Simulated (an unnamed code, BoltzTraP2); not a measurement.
# Ga2O3: deformation potentials from strained cells

What does a small strain do to the gap and valleys of Ga2O3?

Calculated with the unnamed code; DFT PBEsol, scalar-relativistic, plane waves, PAW.

Experimental background.

“Theoretical and experimental investigation of optical absorption anisotropy in beta-Ga2O3” (2015, arxiv:1511.02601) reports for Ga2O3, monoclinic beta, by polarised optical absorption, Tauc extrapolation (nominally undoped (-201) EFG wafer, 0.65 mm thick, 300 K): band gap (optical absorption edge, E parallel to [102]) 4.52 eV [Absorption onset of a 0.65 mm thick n-type (-201) wafer, a different sample from the E||c …].

“Cd acceptors in Ga2O3, an atomistic view” (2019, arxiv:1908.09569) quotes from earlier work for Ga2O3, beta, monoclinic (bulk crystal): effective mass (electron, conduction band minimum at Gamma) 0.28 m_e [literature value quoted in passing in the theory part; direction and method not stated].

## Step 1: The starting structure

Symmetry: C2/m, No. 12, monoclinic system. Conventional cell: a = 12.214 Å, b = 3.037 Å, c = 5.798 Å, α = 90.00°, β = 103.83°, γ = 90.00°. Nearest to Ga lie 4 O at 1.83 to 1.86 Å. Ga has 6 O at 1.94 to 2.07 Å nearest. Nearest to O lie 3 Ga at 1.83 to 1.94 Å. Nearest to O lie 4 Ga at 1.86 to 2.07 Å. Nearest to O lie 3 Ga at 1.83 to 1.94 Å. Farther neighbours and most contacts between anions are not listed.

## Step 2: The cell as tabulated

The cell keeps its given size, so that the results do not carry the functional's error in volume. The ions relax in it.

Input file input.yaml:

```yaml
crystal:
  lattice:
    - [6.107, -1.51855, 0.0]
    - [6.107, 1.51855, 0.0]
    - [-1.385989, 0.0, 5.630009]
  atoms:
    - { symbol: Ga, position: [0.0905, 0.0905, 0.7946] }
    - { symbol: Ga, position: [0.9095, 0.9095, 0.2054] }
    - { symbol: Ga, position: [0.65866, 0.65866, 0.31402] }
    - { symbol: Ga, position: [0.34134, 0.34134, 0.68598] }
    - { symbol: O, position: [0.1645, 0.1645, 0.1098] }
    - { symbol: O, position: [0.8355, 0.8355, 0.8902] }
    - { symbol: O, position: [0.1733, 0.1733, 0.5632] }
    - { symbol: O, position: [0.8267, 0.8267, 0.4368] }
    - { symbol: O, position: [0.4959, 0.4959, 0.2566] }
    - { symbol: O, position: [0.5041, 0.5041, 0.7434] }
kpoints:
  mp_grid: { grid: [10, 10, 6] }
hamiltonian:
  xc: pbesol
scf:
  occupations: { method: gaussian, width: 0.02 }
output:
  forces: true
  stress: true
  eigenvalues: true
  populations: true
  write_density: true
  write_potential: true
  elf: true
  volumetric_format: npy
relax:
  adjacent_minimum: "off"
  f_tol: 0.001
  max_steps: 60
```

Started as:

```
$ dft run input.yaml --threads 4 --pin off --max-ram 16384MiB --backend cpu --events-out ev --progress --plain --runs-dir out
```

Numbers of over 12 decimals in the logs are rounded to 6 here.

What it wrote:

```text
[...]
- { symbol: O, position: [0.496213, 0.496213, 0.255100] }
    - { symbol: O, position: [0.503787, 0.503787, 0.744900] }
--- Löwdin populations: 10 sites ---
  site symbol       q [e]
     0     Ga     11.9796
     1     Ga     11.9796
     2     Ga     12.0062
     3     Ga     12.0062
     4      O      6.6353
     5      O      6.6353
     6      O      6.6103
     7      O      6.6103
     8      O      6.6294
     9      O      6.6294
  spilling = 0.003163 (of n_electrons = 88.000000)
[key lines of the parts left out:]
SCF converged after 3 iterations
Free energy (F): -18341.820227 eV
Fermi energy:    9.250538 eV
P = ⅓ Tr σ = 1.9145 GPa (19.145 kbar)
```

Elapsed: 1.7 min, on 4 threads of Arm Neoverse V1, shared host; peak memory 0.95 GiB; 6.8 min of CPU time.

Step by step:

```
step  energy less that of the first step (eV)  largest force component (eV/Å)
   1                                   0.0000                          0.1174
   2                                  -0.0026                          0.0731
   3                                  -0.0038                          0.0226
   4                                  -0.0039                          0.0098
   5                                  -0.0040                          0.0113
   6                                  -0.0040                          0.0009
   7                                  -0.0040                          0.0009
```

Forces are held to the 4 operations that the run works with; a distortion that breaks them can't arise in this run.

The atoms that moved most (Å):

```
atom      dx     dy      dz  length
  O5   0.027  0.000  -0.001   0.027
  O6  -0.027  0.000   0.001   0.027
 O10  -0.006  0.000   0.008   0.010
  O9   0.006  0.000  -0.008   0.010
  O7  -0.004  0.000  -0.009   0.009
  O8   0.004  0.000   0.009   0.009
 Ga1   0.006  0.000   0.006   0.008
 Ga2  -0.006  0.000  -0.006   0.008
```

Numbers from this step:

| Item | Value |
| --- | --- |
| free energy | -18341.8202 eV |
| pressure | 1.915 GPa |
| energy per atom | -1834.1820 eV |
| volume per atom | 10.44 Å³/atom |
| VBM k | 0.4, -0.5, -0.5 |
| CBM k | 0, 0, 0 |
| gap on the ground-state mesh | 2.306 eV |
| direct gap on the ground-state mesh | 2.331 eV |

The relaxation ends 0.4 meV an atom lower, with a largest force component of 9.3e-4 eV/Å.

## Step 3: Curvature at the band edges

Central differences along 13 directions give the curvature at each extremum. Two step lengths are used, which the caption names.

Input file input.yaml:

```yaml
crystal:
  lattice:
    - [6.107, -1.51855, 0.0]
    - [6.107, 1.51855, 0.0]
    - [-1.385989, 0.0, 5.630009]
  atoms:
    - { symbol: Ga, position: [0.0910826323, 0.0910826323, 0.795580309] }
    - { symbol: Ga, position: [0.9089173677, 0.9089173677, 0.204419691] }
    - { symbol: Ga, position: [0.6588755172, 0.6588755172, 0.3142034553] }
    - { symbol: Ga, position: [0.3411244828, 0.3411244828, 0.6857965447] }
    - { symbol: O, position: [0.1666836196, 0.1666836196, 0.1096435699] }
    - { symbol: O, position: [0.8333163804, 0.8333163804, 0.8903564301] }
    - { symbol: O, position: [0.1728286643, 0.1728286643, 0.5616547945] }
    - { symbol: O, position: [0.8271713357, 0.8271713357, 0.4383452055] }
    - { symbol: O, position: [0.4962133323, 0.4962133323, 0.2550998777] }
    - { symbol: O, position: [0.5037866677, 0.5037866677, 0.7449001223] }
kpoints:
  mp_grid: { grid: [10, 10, 6] }
hamiltonian:
  xc: pbesol
scf:
  occupations: { method: gaussian, width: 0.01 }
  n_extra_bands: 16
output:
  eigenvalues: true
  eigenstates:
    kpoints:
      - [0.0, 0.0, 0.0]
      - [0.007775674, 0.007775674, -0.001764696]
      - [-0.001933478, 0.001933478, 0.0]
      - [0.0, 0.0, 0.00716835]
      - [0.004131056, 0.006865407, -0.001247829]
      - [0.006865407, 0.004131056, -0.001247829]
      - [0.005498232, 0.005498232, 0.00382096]
      - [0.005498232, 0.005498232, -0.006316617]
      [... 151 more points cut here ...]
checkpoint:
  read: start.run
  write: ck
  compress: false
  write_wavefunctions: false
  write_every: 100000
```

What it wrote:

```text
Warning: checkpoint.read: basis.xc_grid differs: saved 2, current 1 (points along each axis for each point of the dense box; where the key is left out runs that use forces, runs that use the stress, dielectric runs by a finite field, finite-displacement phonons, runs of phonons.displacement_patterns under a GGA or a meta-GGA, phonons by method: dfpt, dielectric runs by the response, runs on support functions, runs on [...]
[...]
--- Band table (eV; the first three rows and the last of 172) ---
  k-point 0: bands = [... 40 lower, 7.4120, 7.6011, 7.8001, 8.0724, 10.4037, 13.6896, 14.7058, 14.7804, ... 12 higher]
  k-point 1: bands = [... 40 lower, 7.4299, 7.4835, 7.7400, 7.8467, 10.8932, 13.8211, 14.6320, 14.8451, ... 12 higher]
  k-point 2: bands = [... 40 lower, 7.4359, 7.4881, 7.5685, 7.8030, 11.8503, 13.6772, 14.5990, 15.0270, ... 12 higher]
  k-point 171: bands = [... 40 lower, 7.4290, 7.4945, 7.5089, 8.0809, 13.2123, 13.3135, 14.2715, 14.5573, ... 12 higher]
[key lines of the parts left out:]
SCF converged after 6 iterations
Free energy (F): -18341.820251 eV
Fermi energy:    9.250450 eV
```

Elapsed: 23 s, on 4 threads; peak memory 0.96 GiB.

This step gave:

```
free energy                     : -18341.8203 eV
gap                             : 2.303 eV
least direct gap at the extrema : 2.331 eV
```

Principal masses from central differences at 0.008 and 0.03 1/Å; none where several bands meet, where no mass tensor could be fitted or where the gap at the point is too small for a parabola. Band extrema:

```
      band              point      k1       k2      k3  valleys in the zone  degeneracy  E - E_VBM (eV)  direct gap there (eV)  m1 (m_e)  m2 (m_e)  m3 (m_e)  DOS mass of one valley (m_e)  conductivity mass (m_e)  non-parabolicity (1/eV)
conduction                  Γ       0        0       0                    1           1           2.303                  2.331     0.224     0.233     0.245                         0.234                    0.233                        -
   valence  (-0.55,-0.45,0.5)  0.4492  -0.4477  0.4989                    2           1               0                  5.418      2.96      3.12      4.24                           3.4                     3.36                        -
   valence                  Γ       0        0       0                    1           1         -0.0283                  2.331         -         -         -                             -                        -                        -
```

The refined gap is 2.303 eV, 4 meV under the value on the ground-state mesh, which misses an extremum.

## Step 4: Strained cell: uniform, +0.5 %

Uniform scaling of the cell gives the volume potentials and the stiffness against it.

The cell differs from the one that the last finished run ended in (a 6.293 → 6.324 Å, b 6.293 → 6.324 Å, c 5.798 → 5.827 Å).

Input file input.yaml:

```yaml
crystal:
  lattice:
    - [6.137535, -1.52614275, 0.0]
    - [6.137535, 1.52614275, 0.0]
    - [-1.392918945, 0.0, 5.658159045]
  atoms:
    - { symbol: Ga, position: [0.0910826323, 0.0910826323, 0.795580309] }
    - { symbol: Ga, position: [0.9089173677, 0.9089173677, 0.204419691] }
    - { symbol: Ga, position: [0.6588755172, 0.6588755172, 0.3142034553] }
    - { symbol: Ga, position: [0.3411244828, 0.3411244828, 0.6857965447] }
    - { symbol: O, position: [0.1666836196, 0.1666836196, 0.1096435699] }
    - { symbol: O, position: [0.8333163804, 0.8333163804, 0.8903564301] }
    - { symbol: O, position: [0.1728286643, 0.1728286643, 0.5616547945] }
    - { symbol: O, position: [0.8271713357, 0.8271713357, 0.4383452055] }
    - { symbol: O, position: [0.4962133323, 0.4962133323, 0.2550998777] }
    - { symbol: O, position: [0.5037866677, 0.5037866677, 0.7449001223] }
kpoints:
  mp_grid: { grid: [8, 8, 4] }
hamiltonian:
  xc: pbesol
scf:
  occupations: { method: gaussian, width: 0.01 }
  n_extra_bands: 10
output:
  forces: true
  stress: true
  eigenvalues: true
  eigenstates:
    kpoints:
      - [0.0, 0.0, 0.0]
      - [-0.449170757, 0.447741947, -0.498911295]
      - [0.447741947, -0.449170757, -0.498911295]
  write_potential: true
  volumetric_format: npy
relax:
  adjacent_minimum: "off"
  f_tol: 0.002
  max_steps: 30
```

What it wrote:

```text
[...]
- { symbol: Ga, position: [0.658608, 0.658608, 0.314553] }
    - { symbol: Ga, position: [0.341392, 0.341392, 0.685447] }
    - { symbol: O, position: [0.164953, 0.164953, 0.109910] }
    - { symbol: O, position: [0.835047, 0.835047, 0.890090] }
    - { symbol: O, position: [0.173253, 0.173253, 0.562877] }
    - { symbol: O, position: [0.826747, 0.826747, 0.437123] }
    - { symbol: O, position: [0.495963, 0.495963, 0.256006] }
    - { symbol: O, position: [0.504037, 0.504037, 0.743994] }
[key lines of the parts left out:]
SCF converged after 2 iterations
Free energy (F): -18341.826055 eV
Fermi energy:    8.978132 eV
P = ⅓ Tr σ = -0.6746 GPa (-6.746 kbar)
```

It took 39 s on 4 threads; peak memory 0.67 GiB; 2.5 min of CPU time.

Step by step:

```
step  energy less that of the first step (eV)  largest force component (eV/Å)
   1                                   0.0000                          0.0806
   2                                  -0.0016                          0.0397
   3                                  -0.0021                          0.0188
   4                                  -0.0021                          0.0084
   5                                  -0.0021                          0.0019
   6                                  -0.0021                          0.0019
```

The run keeps the 4 symmetry operations that it works with, so distortions that break them were not tested.

The atoms that moved most (Å):

```
atom      dx     dy      dz  length
  O6   0.022  0.000  -0.002   0.022
  O5  -0.022  0.000   0.002   0.022
  O8  -0.004  0.000  -0.007   0.008
  O7   0.004  0.000   0.007   0.008
 O10   0.004  0.000  -0.005   0.007
  O9  -0.004  0.000   0.005   0.007
```

Final coordinates:

```xyz
10
Lattice="6.1375 -1.5261 0.0000 6.1375 1.5261 0.0000 -1.3929 0.0000 5.6582" Properties=species:S:1:pos:R:3 pbc="T T T"
Ga    0.0060    0.0000    4.5007
Ga   10.8762    0.0000    1.1574
Ga    7.6463    0.0000    1.7798
Ga    3.2358    0.0000    3.8784
O     1.8717    0.0000    0.6219
O     9.0104    0.0000    5.0363
O     1.3427    0.0000    3.1848
O     9.5395    0.0000    2.4733
O     5.7314    0.0000    1.4485
O     5.1508    0.0000    4.2096
```

From the run's Fermi level; bands 1 to 44 are filled. Levels at the listed points:

```
     k1       k2       k3  band 42 (eV)  band 43 (eV)  band 44 (eV)  band 45 (eV)  band 46 (eV)  band 47 (eV)
      0        0        0        -1.576        -1.389        -1.119         1.099         4.412         5.444
-0.4492   0.4477  -0.4989        -1.705        -1.635         -1.09         4.204         4.296         5.172
 0.4477  -0.4492  -0.4989        -1.705        -1.635         -1.09         4.204         4.296         5.172
```

The pressure is -0.67 GPa.

First to last step the energy falls by 0.002 eV; the largest move, 0.022 Å, is that of O6 and 1 other atom alike.

## Step 5: Strained cell: uniform, -0.5 %

The opposite sign, so that central differences cancel the even orders.

The cell differs from the one that the last finished run ended in (a 6.324 → 6.262 Å, b 6.324 → 6.262 Å, c 5.827 → 5.769 Å).

Edit input.yaml of step 4 so:

```diff
@@ -2,5 +2,5 @@
   lattice:
-    - [6.137535, -1.52614275, 0.0]
-    - [6.137535, 1.52614275, 0.0]
-    - [-1.392918945, 0.0, 5.658159045]
+    - [6.076465, -1.51095725, 0.0]
+    - [6.076465, 1.51095725, 0.0]
+    - [-1.379059055, 0.0, 5.601858955]
   atoms:
```

What it wrote:

```text
[...]
Crystal: 10 atoms, lattice volume = 102.864 Å³
Basis set: ecut = 420 eV, 2009 PW (Γ), FFT grids on a1−a2, a2, a3, exchange–correlation on 48×90×80 points (8 copies of the dense FFT grid, shifted against one another)
Bands: 54, of which v1, the nominal top of the filled ones, is band 44 counted from 1 (43 counted from 0)
Symmetry: 4 space group operations
[...]
- { symbol: Ga, position: [0.659147, 0.659147, 0.313875] }
    - { symbol: Ga, position: [0.340853, 0.340853, 0.686125] }
    - { symbol: O, position: [0.168442, 0.168442, 0.109431] }
    - { symbol: O, position: [0.831558, 0.831558, 0.890569] }
    - { symbol: O, position: [0.172375, 0.172375, 0.560403] }
    - { symbol: O, position: [0.827625, 0.827625, 0.439597] }
    - { symbol: O, position: [0.496445, 0.496445, 0.254102] }
    - { symbol: O, position: [0.503555, 0.503555, 0.745898] }
[key lines of the parts left out:]
SCF converged after 4 iterations
Free energy (F): -18341.788343 eV
Fermi energy:    9.522973 eV
P = ⅓ Tr σ = 4.6702 GPa (46.702 kbar)
```

It took 38 s on 4 threads; peak memory 0.65 GiB.

Relaxation path:

```
step  energy less that of the first step (eV)  largest force component (eV/Å)
   1                                   0.0000                          0.0839
   2                                  -0.0016                          0.0410
   3                                  -0.0022                          0.0199
   4                                  -0.0023                          0.0079
   5                                  -0.0023                          0.0025
   6                                  -0.0023                          0.0004
```

The run keeps the 4 symmetry operations that it works with, so distortions that break them were not tested.

The atoms that moved most (Å):

```
atom      dx     dy      dz  length
  O6  -0.022  0.000   0.001   0.022
  O5   0.022  0.000  -0.001   0.022
  O8   0.004  0.000   0.007   0.008
  O7  -0.004  0.000  -0.007   0.008
 O10  -0.004  0.000   0.006   0.007
  O9   0.004  0.000  -0.006   0.007
```

The relaxed structure:

```xyz
10
Lattice="6.0765 -1.5110 0.0000 6.0765 1.5110 0.0000 -1.3791 0.0000 5.6019" Properties=species:S:1:pos:R:3 pbc="T T T"
Ga    0.0137    0.0000    4.4579
Ga   10.7602    0.0000    1.1439
Ga    7.5777    0.0000    1.7583
Ga    3.1962    0.0000    3.8436
O     1.8962    0.0000    0.6130
O     8.8777    0.0000    4.9888
O     1.3220    0.0000    3.1393
O     9.4518    0.0000    2.4626
O     5.6828    0.0000    1.4234
O     5.0910    0.0000    4.1784
```

From the run's Fermi level; bands 1 to 44 are filled. Levels at the listed points:

```
     k1       k2       k3  band 42 (eV)  band 43 (eV)  band 44 (eV)  band 45 (eV)  band 46 (eV)  band 47 (eV)
      0        0        0        -1.718        -1.507        -1.232         1.213         4.471         5.473
-0.4492   0.4477  -0.4989        -1.812        -1.757        -1.205         4.335         4.366         5.333
 0.4477  -0.4492  -0.4989        -1.812        -1.757        -1.205         4.335         4.366         5.333
```

The pressure is 4.67 GPa.

From the first step to the last the energy fell by 0.002 eV, and the largest move was 0.022 Å (O6 and 1 other atom alike).

## Step 6: Strained cell: along x, +0.5 %

A stretch along x gives the potentials and stresses for that axis.

The cell differs from the one that the last finished run ended in (a 6.262 → 6.323 Å, b 6.262 → 6.323 Å, c 5.769 → 5.800 Å).

Edit input.yaml of step 5 so:

```diff
@@ -2,5 +2,5 @@
   lattice:
-    - [6.076465, -1.51095725, 0.0]
-    - [6.076465, 1.51095725, 0.0]
-    - [-1.379059055, 0.0, 5.601858955]
+    - [6.137535, -1.51855, 0.0]
+    - [6.137535, 1.51855, 0.0]
+    - [-1.392918945, 0.0, 5.630009]
   atoms:
```

What it wrote:

```text
[...]
Crystal: 10 atoms, lattice volume = 104.945 Å³
Basis set: ecut = 420 eV, 2037 PW (Γ), FFT grids on a1−a2, a2, a3, exchange–correlation on 48×90×80 points (8 copies of the dense FFT grid, shifted against one another)
Bands: 54, of which v1, the nominal top of the filled ones, is band 44 counted from 1 (43 counted from 0)
Symmetry: 4 space group operations
[...]
- { symbol: Ga, position: [0.658783, 0.658783, 0.314160] }
    - { symbol: Ga, position: [0.341217, 0.341217, 0.685840] }
    - { symbol: O, position: [0.165866, 0.165866, 0.109231] }
    - { symbol: O, position: [0.834134, 0.834134, 0.890769] }
    - { symbol: O, position: [0.173119, 0.173119, 0.562287] }
    - { symbol: O, position: [0.826881, 0.826881, 0.437713] }
    - { symbol: O, position: [0.496439, 0.496439, 0.255927] }
    - { symbol: O, position: [0.503561, 0.503561, 0.744073] }
[key lines of the parts left out:]
SCF converged after 6 iterations
Free energy (F): -18341.824393 eV
Fermi energy:    9.158947 eV
P = ⅓ Tr σ = 1.1079 GPa (11.079 kbar)
```

The job ended after 36 s (4 threads; peak memory 0.66 GiB).

The steps of the relaxation:

```
step  energy less that of the first step (eV)  largest force component (eV/Å)
   1                                   0.0000                          0.0590
   2                                  -0.0005                          0.0241
   3                                  -0.0007                          0.0075
   4                                  -0.0007                          0.0068
   5                                  -0.0007                          0.0009
```

Forces are held to the 4 operations that the run works with; a distortion that breaks them can't arise in this run.

Final coordinates:

```xyz
10
Lattice="6.1375 -1.5186 0.0000 6.1375 1.5186 0.0000 -1.3929 0.0000 5.6300" Properties=species:S:1:pos:R:3 pbc="T T T"
Ga    0.0059    0.0000    4.4741
Ga   10.8762    0.0000    1.1559
Ga    7.6490    0.0000    1.7687
Ga    3.2331    0.0000    3.8613
O     1.8839    0.0000    0.6150
O     8.9983    0.0000    5.0150
O     1.3418    0.0000    3.1657
O     9.5403    0.0000    2.4643
O     5.7373    0.0000    1.4409
O     5.1448    0.0000    4.1891
```

From the run's Fermi level; bands 1 to 44 are filled. Levels at the listed points:

```
     k1       k2       k3  band 42 (eV)  band 43 (eV)  band 44 (eV)  band 45 (eV)  band 46 (eV)  band 47 (eV)
      0        0        0        -1.625        -1.429        -1.155         1.136         4.425         5.451
-0.4492   0.4477  -0.4989        -1.742        -1.686        -1.127          4.25         4.311         5.214
 0.4477  -0.4492  -0.4989        -1.742        -1.686        -1.127          4.25         4.311         5.214
```

(Part 1 of 2 ends here.)

[Launcher and loader lines and one remark on files are left out of these logs.]

[Logs are printed without paths, hosts, clocks, repeated set-up lines and the standing remarks that a program may print on its own settings, such as how far it seeks lower states.]

[Hosts, paths, dates, database ids (printed as entryN), source tags and the programs' standing remarks are cut or masked in the printed files.]
